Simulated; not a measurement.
**Cost against accuracy in the optics of TiSe2**

Aim: to see which settings the spectrum of TiSe2 depends on, and what each costs. The cell comes from an older database entry, whose edges can differ from later determinations, mostly by under a per cent.

Calculated with an electronic-structure code; DFT, PBE, plane-wave PAW, default files, scalar-relativistic, independent-particle optical response without local fields.

Most raw output is cut from this account.

## 1. The structure

It takes space group P-3m1 (No. 164, trigonal). Conventional cell: a = 3.536 Å, b = 3.536 Å, c = 6.004 Å, α = 90.00°, β = 90.00°, γ = 120.00°. Nearest to Se lie 3 Ti at 2.55 Å. Ti has 6 Se at 2.55 Å nearest. Farther neighbours and most contacts between anions are not listed.

## 2. Spectrum

With the density converged, the vertical transitions are summed over the zone.

input.yaml reads:

```yaml
crystal:
  lattice:
    - [3.536, 0.0, 0.0]
    - [-1.768, 3.0622658278, 0.0]
    - [0.0, 0.0, 6.004]
  atoms:
    - { symbol: Se, position: [0.6666666667, 0.3333333333, 0.7448] }
    - { symbol: Se, position: [0.3333333333, 0.6666666667, 0.2552] }
    - { symbol: Ti, position: [0.0, 0.0, 0.0] }
kpoints:
  mp_grid: { grid: [10, 10, 5] }
scf:
  occupations: { method: fermi_dirac, width: 0.05 }
hamiltonian:
  xc: pbe
  pseudopotentials: { kind: paw }
output:
  optics:
    e_range: [0, 20]
    de: 0.05
    sigma: 0.1
    drude_damping: 0.05
    nscf_kmesh: { grid: [12, 12, 6] }
    bands: { spectra_wanted_up_to: 20 }
```

Started as:

```sh
$ dft run input.yaml --threads 4 --pin off --max-ram 8192MiB --backend cpu --events-out ev --progress --plain --runs-dir out
```

It took 2.1 min on 4 threads of Intel Xeon 6975P-C (Granite Rapids), shared host; peak memory 1.6 GiB; 8.4 min of CPU time.

This step gave:

```
main peak of the optical conductivity above 1 eV, first axis : 9.240 eV
Drude plasma energy, first axis                              : 2.676 eV
bands summed                                                 : 60
spectra valid up to                                          : 30.22 eV
program's estimate of the k-sum error in Im epsilon          : 0.05 %
electrons in the f-sum                                       : 20.73
```

The Im ε has structure finer than the step of the table below, so its rows give means over 1 eV, whole bins alone (the curve runs from 0.3 to 20 eV). Peaks (eV: height): E ∥ x or y 1.2: 35.3, 3.3: 12.3, 9.2: 5.69; E ∥ z 1.3: 9.30, 3.7: 14.6, 8.4: 7.33.

Im ε against photon energy; means over each step:

```csv
photon energy (eV),E ∥ x or y,E ∥ z
1,26.8,8.83
2,11.5,6.41
3,10.2,8.64
4,11.0,12.9
5,6.81,7.96
6,3.72,5.10
7,1.87,3.59
8,3.92,5.80
9,5.48,5.44
10,4.14,3.69
11,3.45,3.71
12,2.48,2.55
13,1.92,2.08
14,1.62,1.28
15,1.02,0.835
16,0.663,0.599
17,0.460,0.488
18,0.364,0.433
19,0.274,0.306
```

## 3. Functional LDA

Another local or semilocal functional on the same cell shows how much of the result is the choice of functional.

This step: DFT, LDA, plane-wave PAW, default files, scalar-relativistic, independent-particle optical response without local fields.

Edit input.yaml of step 2 so:

```diff
@@ -14,3 +14,3 @@
 hamiltonian:
-  xc: pbe
+  xc: lda
   pseudopotentials: { kind: paw }
```

It took 2.1 min on 4 threads; peak memory 1.6 GiB.

Numbers from this step:

- main peak of the optical conductivity above 1 eV, first axis: 9.151 eV
- Drude plasma energy, first axis: 2.821 eV
- spectra valid up to: 30.13 eV
- electrons in the f-sum: 20.69

The runs together, line E ∥ x or y. Table of Im ε, E ∥ x or y by photon energy; read off at these points:

```
photon energy (eV)  base run  functional LDA
              0.50      8.72            10.3
              1.00      28.1            32.8
              1.20      35.3            36.7
              1.35      35.0            37.0
              1.50      33.4            30.8
              2.00      7.41            7.11
              2.50      9.02            10.2
              3.00      8.60            8.54
              3.30      12.3            11.8
              3.50      11.5            11.6
              4.00      10.9            11.1
              4.50      9.69            9.50
              5.00      6.78            6.79
              5.50      5.46            5.60
              6.00      3.62            3.62
              6.50      1.82            1.88
              7.00      1.87            2.16
              7.50      2.38            2.74
              8.00      3.70            4.24
              8.50      5.52            5.55
              9.00      5.50            5.46
              9.25      5.69            5.33
              9.50      4.54            4.18
             10.00      4.22            3.90
             10.50      3.82            3.79
             11.00      3.62            3.51
             11.50      2.95            2.89
             12.00      2.37            2.27
             12.50      2.03            2.01
             13.00      1.98            1.93
             13.50      1.70            1.66
             14.00      1.81            1.77
             14.50      1.22            1.20
             15.00      1.02           0.992
             15.50     0.816           0.774
             16.00     0.672           0.665
             16.50     0.533           0.525
             17.00     0.445           0.431
             17.50     0.413           0.396
             18.00     0.362           0.351
             18.50     0.319           0.314
             19.00     0.270           0.268
             19.50     0.256           0.254
             20.00     0.216           0.215
```

The conductivity's main peak above 1 eV goes from 9.24 to 9.15 eV and the Drude plasma energy along the first axis goes from 2.68 to 2.82 eV, at about the same cost.

## 4. Spin-orbit coupling

Does spin-orbit coupling matter here? It needs spinor wave functions, so it costs several times more.

This step: DFT, PBE, plane-wave PAW, default files, with spin-orbit coupling, independent-particle optical response without local fields.

Edit input.yaml of step 3 so:

```diff
@@ -14,4 +14,7 @@
 hamiltonian:
-  xc: lda
-  pseudopotentials: { kind: paw }
+  xc: pbe
+  pseudopotentials: { kind: paw_fr }
+magnetization:
+  noncollinear: true
+  spin_orbit: true
 output:
```

Elapsed: 14 min, on 4 threads; peak memory 4.3 GiB.

The run was cut off at the time limit after its SCF cycle had converged; no result of it is taken.

## 5. Outcome

```
main peak of the optical conductivity above 1 eV, first axis : 9.24 eV
Drude plasma energy, first axis                              : 2.68 eV
```

**Reading.** The Drude plasma energy along the first axis moves in “functional LDA” (+5 %). Along x the bare Drude plasma energy is 2.7 eV; Re ε first rises through zero at 0.47 eV, far lower, because interband transitions screen the carriers. Im ε is 8.2 there, so the loss peak at that energy is weak. In the base run ε includes the program's bounded estimate of what the bands above those summed add. The carriers' damping of 0.05 eV is typed, not computed; at 0.8 eV the carriers give 3 % of Im ε along the first axis; the rest comes from the sum over bands, which at low energy also holds close bands and the noise of the mesh. The run has no spin polarisation; magnetic order or correlation, untested here, could change the spectrum. The Fermi-Dirac width of 0.05 eV acts as an electron temperature of 580 K in the carriers' term. Besides steps told in other documents, this task had 1 step that ran out of time; those not told in a step above aren't shown.

[Logs are printed without paths, hosts, clocks, repeated set-up lines and the standing remarks that a program may print on its own settings, such as how far it seeks lower states.]

[Hosts, paths, dates, database ids (printed as entryN), source tags and the programs' standing remarks are cut or masked in the printed files.]
